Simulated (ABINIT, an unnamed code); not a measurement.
# Li3OBr (Pm-3m): one start, several treatments of the self-energy, part 2 of 2

How much does the gap of Li3OBr (Pm-3m) depend on the approximation to the self-energy?

ABINIT 10.8.3.22 (patched build); LDA and many-body steps on it, plane waves. Known limits of the many-body steps: not at the basis limit; no spin-orbit coupling; coarse k mesh.

So far. Step 5 (G0W0, von der Linden-Horsch plasmon pole): Against G0W0 in ABINIT (2×2×2 mesh, 51 bands, screening to 114.3 eV, Godby-Needs plasmon pole), the gap moves by −0.022 eV. Step 6 (G0W0, Hybertsen-Louie plasmon pole): Against G0W0 in ABINIT (2×2×2 mesh, 51 bands, screening to 114.3 eV, Godby-Needs plasmon pole), the gap moves by +0.147 eV.

**7. One-shot COHSEX**

This step: one-shot COHSEX on LDA, plane waves, norm-conserving pseudopotentials.

The input, run.abi:

```
acell 3*1.0 Angstrom
rprim 
  3.948643000000 0.000000000000 0.000000000000
  0.000000000000 3.948643000000 0.000000000000
  0.000000000000 0.000000000000 3.948643000000
ntypat 3
znucl 3 35 8
natom 5
typat 1 1 1 2 3
xred 
  0.500000000000 0.000000000000 0.000000000000
  0.000000000000 0.000000000000 0.500000000000
  0.000000000000 0.500000000000 0.000000000000
  0.500000000000 0.500000000000 0.500000000000
  0.000000000000 0.000000000000 0.000000000000
pp_dirpath "pseudos"
pseudos "Li.upf, Br.upf, O.upf"
ecut 36
ngkpt 2 2 2
nshiftk 1
shiftk 0 0 0
kptopt 1
chksymbreak 0
istwfk *1
occopt 1
irdwfk 1
optdriver 4
nband 51
gwcalctyp 7
ecutsigx 36
symsigma 1
nkptgw 2
kptgw 
  0.5000000000 0.5000000000 0.0000000000
  0.0000000000 0.0000000000 0.0000000000
bdgw 
  10 13
  9 14
ecuteps 4.2
irdscr 1
indata_prefix "in"
outdata_prefix "out"
tmpdata_prefix "tmp"
```

Started as:

```console
abinit run.abi > log
```

Numbers of over 12 decimals in the logs are rounded to 6 here.

What it wrote:

```text
.Version 10.8.3.22 of ABINIT. v10.8.2 released Aug 2026.

 Symmetries : space group Pm -3 m (#221); Bravais cP (primitive cubic)
[... echo of the input left out ...]
== DATASET  1 ==================================================================
-   mpi_nproc: 1, omp_nthreads: -1 (-1 if OMP is not activated)

--- !DatasetInfo
iteration_state: {dtset: 1, }
dimensions: {natom: 5, nkpt: 4, mband: 51, nsppol: 1, nspinor: 1, nspden: 1, mpw: 4337, }
cutoff_energies: {ecut:  36.0, pawecutdg:  -1.0, }
[...]
Band     E0 <VxcDFT>   SigX SigC(E0)      Z dSigC/dE  Sig(E)    E-E0       E
[...]
13   8.012  -8.680  -3.736  -4.696   1.000   0.000  -8.432   0.249   8.260
       14   8.012  -8.680  -3.736  -4.696   1.000   0.000  -8.432   0.249   8.260

== END DATASET(S) ==============================================================
================================================================================

 -outvars: echo values of variables after computation  --------
           etotal      0.0000000000E+00
            nband          51
             nkpt           4
          spgroup         221
 [... the other variables as echoed above ...]

 Calculation completed.
```

Numbers from this step:

- quasiparticle gap on the points computed: 7.108 eV
- starting gap on the mesh: 4.253 eV
- k of the valence top: 0.5, 0.5, 0
- k of the conduction bottom: 0.5, 0.5, 0
- least direct quasiparticle gap on the computed points: 7.108 eV

Against G0W0 in ABINIT (2×2×2 mesh, 51 bands, screening to 114.3 eV, Godby-Needs plasmon pole), the gap moves by +1.127 eV.

**8. One-shot Hartree-Fock**

This step: one-shot Hartree-Fock on LDA, plane waves, norm-conserving pseudopotentials.

Changes to run.abi since step 7:

```diff
@@ -27,4 +27,4 @@
 optdriver 4
-nband 51
-gwcalctyp 7
+nband 15
+gwcalctyp 5
 ecutsigx 36
@@ -38,4 +38,4 @@
   9 14
-ecuteps 4.2
-irdscr 1
+ixc_sigma 40
+fftgw 31
 indata_prefix "in"
```

Started as:

```console
abinit run.abi > log
```

What it wrote:

```text
.Version 10.8.3.22 of ABINIT. v10.8.2 released Aug 2026.

 Symmetries : space group Pm -3 m (#221); Bravais cP (primitive cubic)
[... echo of the input left out ...]
== DATASET  1 ==================================================================
-   mpi_nproc: 1, omp_nthreads: -1 (-1 if OMP is not activated)

--- !DatasetInfo
iteration_state: {dtset: 1, }
dimensions: {natom: 5, nkpt: 4, mband: 15, nsppol: 1, nspinor: 1, nspden: 1, mpw: 4337, }
cutoff_energies: {ecut:  36.0, pawecutdg:  -1.0, }
[...]
Band     E0 <VxcDFT>   SigX SigC(E0)      Z dSigC/dE  Sig(E)    E-E0       E
[...]
13   8.012  -8.680  -3.736   0.000   1.000   0.000  -3.736   4.944  12.956
       14   8.012  -8.680  -3.736   0.000   1.000   0.000  -3.736   4.944  12.956

== END DATASET(S) ==============================================================
================================================================================

 -outvars: echo values of variables after computation  --------
           etotal      0.0000000000E+00
            nband          15
             nkpt           4
          spgroup         221
 [... the other variables as echoed above ...]

 Calculation completed.
```

Numbers from this step:

```yaml
quasiparticle_gap_on_the_points_computed: 14.18 eV
starting_gap_on_the_mesh: 4.253 eV
k_of_the_valence_top: 0.5, 0.5, 0
k_of_the_conduction_bottom: 0.5, 0.5, 0
least_direct_quasiparticle_gap_on_the_computed_points: 14.18 eV
```

Against G0W0 in ABINIT (2×2×2 mesh, 51 bands, screening to 114.3 eV, Godby-Needs plasmon pole), the gap moves by +8.199 eV.

**9. Screening, 2×2×2 mesh, 51 bands, screening to 114.3 eV**

This step: RPA screening on LDA, plane waves, norm-conserving pseudopotentials.

Changes to run.abi since step 8:

```diff
@@ -26,16 +26,14 @@
 irdwfk 1
-optdriver 4
-nband 15
-gwcalctyp 5
-ecutsigx 36
-symsigma 1
-nkptgw 2
-kptgw 
-  0.5000000000 0.5000000000 0.0000000000
-  0.0000000000 0.0000000000 0.0000000000
-bdgw 
-  10 13
-  9 14
-ixc_sigma 40
-fftgw 31
+optdriver 3
+nband 51
+ecuteps 4.2
+inclvkb 2
+awtr 1
+symchi 1
+gwcalctyp 2
+nfreqre 16
+freqremax 40 eV
+nfreqim 8
+spmeth 1
+nomegasf 120
 indata_prefix "in"
```

Started as:

```console
abinit run.abi > log
```

What it wrote:

```text
.Version 10.8.3.22 of ABINIT. v10.8.2 released Aug 2026.

 Symmetries : space group Pm -3 m (#221); Bravais cP (primitive cubic)
[... echo of the input left out ...]
== DATASET  1 ==================================================================
-   mpi_nproc: 1, omp_nthreads: -1 (-1 if OMP is not activated)

--- !DatasetInfo
iteration_state: {dtset: 1, }
dimensions: {natom: 5, nkpt: 4, mband: 51, nsppol: 1, nspinor: 1, nspden: 1, mpw: 4337, }
cutoff_energies: {ecut:  36.0, pawecutdg:  -1.0, }
electrons: {nelect:   2.20000000E+01, charge:   0.00000000E+00, occopt:   1.00000000E+00, tsmear:   1.00000000E-02, }

 SCREENING: Calculation of the susceptibility and dielectric matrices

 Based on a program developped by R.W. Godby, V. Olevano, G. Onida, and L. Reining.
 Incorporated in ABINIT by V. Olevano, G.-M. Rignanese, and M. Torrent.
.Using double precision arithmetic ; gwpc =  8

[... cell and pseudopotentials left out ...]
--------------------------------------------------------------------------------

 ==== K-mesh for the wavefunctions ====
 Number of points in the irreducible wedge :     4
[... list of points left out ...]
 Together with 48 symmetry operations and time-reversal symmetry
 yields     8 points in the full Brillouin Zone.

 ==== Q-mesh for the screening function ====
 Number of points in the irreducible wedge :     4
[... list of points left out ...]
 Together with 48 symmetry operations and time-reversal symmetry
 yields     8 points in the full Brillouin Zone.

 setmesh: FFT mesh size selected  =    27x   27x   27
          total number of points  =        19683

 vcoul_init : cutoff-mode = AUXILIARY_FUNCTION
 q-points for optical limit:   1
     1)      0.000010    0.000020    0.000030

- screening: taking advantage of time-reversal symmetry
- Maximum band index for partially occupied states nbvw = 11
- Remaining bands to be divided among processors   nbcw = 40
- Number of bands treated by each node ~40

 Number of electrons calculated from density =   22.0000; Expected =   22.0000
 average of density, n =  0.052952
 r_s =    1.6520
 omega_plasma =   22.1971 [eV]

 calculating chi0 at frequencies [eV] :
  1    0.000000E+00    0.000000E+00
  2    2.666667E+00    0.000000E+00
  3    5.333333E+00    0.000000E+00
[...]
23    0.000000E+00    5.653223E+01
 24    0.000000E+00    7.959799E+01

--------------------------------------------------------------------------------
  q-point number  1        q = ( 0.000000, 0.000000, 0.000000) [r.l.u.]
--------------------------------------------------------------------------------
[... chi0 elements left out ...]
  [... further frequencies ...]

 No. of calculated frequencies >  15, stop printing
 For q-point:  0.000010 0.000020 0.000030
  dielectric constant =   4.4677
  dielectric constant without local fields =   5.0187

  Average fulfillment of the sum rule on Im[epsilon] for q-point    1 :     49.18  [%]
[... wings left out ...]
  q-point number  2        q = ( 0.500000, 0.000000, 0.000000) [r.l.u.]
--------------------------------------------------------------------------------
[... chi0 elements left out ...]
  [... further frequencies ...]

 No. of calculated frequencies >  15, stop printing
  Average fulfillment of the sum rule on Im[epsilon] for q-point    2 :     59.79  [%]

 [... 2 further q-points ...]
```

This step gave:

- ε∞ with local fields, on this mesh, along the program's q direction: 4.468
- the same without local fields: 5.019
- plasma frequency: 22.20 eV
- plane waves in the screening matrix: 171

**10. G0W0, contour deformation**

This step: G0W0 on LDA, plane waves, norm-conserving pseudopotentials.

Changes to run.abi since step 9:

```diff
@@ -26,14 +26,16 @@
 irdwfk 1
-optdriver 3
+optdriver 4
 nband 51
+gwcalctyp 2
+ecutsigx 36
+symsigma 1
+nkptgw 2
+kptgw 
+  0.5000000000 0.5000000000 0.0000000000
+  0.0000000000 0.0000000000 0.0000000000
+bdgw 
+  10 13
+  9 14
 ecuteps 4.2
-inclvkb 2
-awtr 1
-symchi 1
-gwcalctyp 2
-nfreqre 16
-freqremax 40 eV
-nfreqim 8
-spmeth 1
-nomegasf 120
+irdscr 1
 indata_prefix "in"
```

Started as:

```console
abinit run.abi > log
```

What it wrote:

```text
.Version 10.8.3.22 of ABINIT. v10.8.2 released Aug 2026.

 Symmetries : space group Pm -3 m (#221); Bravais cP (primitive cubic)
[... echo of the input left out ...]
== DATASET  1 ==================================================================
-   mpi_nproc: 1, omp_nthreads: -1 (-1 if OMP is not activated)

--- !DatasetInfo
iteration_state: {dtset: 1, }
dimensions: {natom: 5, nkpt: 4, mband: 51, nsppol: 1, nspinor: 1, nspden: 1, mpw: 4337, }
cutoff_energies: {ecut:  36.0, pawecutdg:  -1.0, }
[...]
Band     E0 <VxcDFT>   SigX SigC(E0)      Z dSigC/dE  Sig(E)    E-E0       E
[...]
14   8.012  -8.680  -3.736  -3.465   0.814  -0.229  -7.476   1.204   9.216
       14   0.000   0.000   0.000   0.001   0.000   0.000   0.001   0.001   0.001

== END DATASET(S) ==============================================================
================================================================================

 -outvars: echo values of variables after computation  --------
           etotal      0.0000000000E+00
            nband          51
             nkpt           4
          spgroup         221
 [... the other variables as echoed above ...]

 Calculation completed.
```

Numbers from this step:

```yaml
g0w0_gap_on_the_points_computed: 5.968 eV
starting_gap_on_the_mesh: 4.253 eV
k_of_the_valence_top: 0.5, 0.5, 0
k_of_the_conduction_bottom: 0.5, 0.5, 0
least_direct_g0w0_gap_on_the_computed_points: 5.968 eV
```

Against G0W0 in ABINIT (2×2×2 mesh, 51 bands, screening to 114.3 eV, Godby-Needs plasmon pole), the gap moves by −0.013 eV.

**11. The runs together**

| run | mesh | bands | screening cutoff (eV) | DFT gap (eV) | gap on the mesh (eV) | direct (eV) | ε∞ used |
| --- | --- | --- | --- | --- | --- | --- | --- |
| G0W0, Godby-Needs plasmon pole | 2×2×2 | 51 | 114.3 | 4.253 | 5.981 | 5.981 | 4.46 |
| G0W0, von der Linden-Horsch plasmon pole | 2×2×2 | 51 | 114.3 | 4.253 | 5.959 | 5.959 | 4.46 |
| G0W0, Hybertsen-Louie plasmon pole | 2×2×2 | 51 | 114.3 | 4.253 | 6.128 | 6.128 | 4.46 |
| one-shot COHSEX | 2×2×2 | 51 | 114.3 | 4.253 | 7.108 | 7.108 | 4.46 |
| one-shot Hartree-Fock | 2×2×2 | - | - | 4.253 | 14.180 | 14.180 | - |
| G0W0, contour deformation | 2×2×2 | 51 | 114.3 | 4.253 | 5.968 | 5.968 | 4.47 |

**12. Summary of results**

| Item | Value |
| --- | --- |
| G0W0, Godby-Needs plasmon pole | 5.981 eV |
| G0W0, von der Linden-Horsch plasmon pole | 5.959 eV |
| G0W0, Hybertsen-Louie plasmon pole | 6.128 eV |
| one-shot COHSEX | 7.108 eV |
| one-shot Hartree-Fock | 14.180 eV |
| G0W0, contour deformation | 5.968 eV |
| known limits | not at the basis limit; no spin-orbit coupling; coarse k mesh |

**Reading.** G0W0, von der Linden-Horsch plasmon pole: −0.022 eV against G0W0, Godby-Needs plasmon pole. G0W0, Hybertsen-Louie plasmon pole: +0.147 eV against G0W0, Godby-Needs plasmon pole. One-shot COHSEX: +1.127 eV against G0W0, Godby-Needs plasmon pole. One-shot Hartree-Fock: +8.199 eV against G0W0, Godby-Needs plasmon pole. G0W0, contour deformation: −0.013 eV against G0W0, Godby-Needs plasmon pole. Bare exchange alone opens the gap to 14.18 eV; against G0W0, correlation takes back 8.20 eV. Static COHSEX lies above G0W0: it lacks the factor Z and overstates the Coulomb hole of the filled states. Bands and cutoff are finite, so the gap is not at the basis limit. The miss can reach some tenths of an eV and take either sign; the mesh is an error of its own. In the G0W0 runs levels were corrected at 2 k points alone, so a gap called «on the mesh» is the least over those, and an edge elsewhere would be missed. The 2×2×2 mesh is coarse for this cell, which bears on the long-range parts of exchange and screening. The many-body steps are scalar-relativistic: spin-orbit coupling is not in them.

[Paths, hosts, dates, memory and timing lines, banners, echoed tables and standing remarks are left out of the program output.]

[Logs are printed without paths, hosts, clocks, repeated set-up lines and the standing remarks that a program may print on its own settings, such as how far it seeks lower states.]

[Runs of the session that timed out or met a known fault of the program may be left out.]

[Hosts, paths, dates, database ids (printed as entryN), source tags and the programs' standing remarks are cut or masked in the printed files.]

[G0W0 gaps are taken among the corrected bands and points alone; a level outside them can change the order at an edge.]

[Where the unnamed code stands beside ABINIT at settings called matched, ABINIT's density can come from a denser mesh and the files from another edition; pairs whose starting gaps differed by over 0.03 eV were left out, so agreement reads better than it is.]
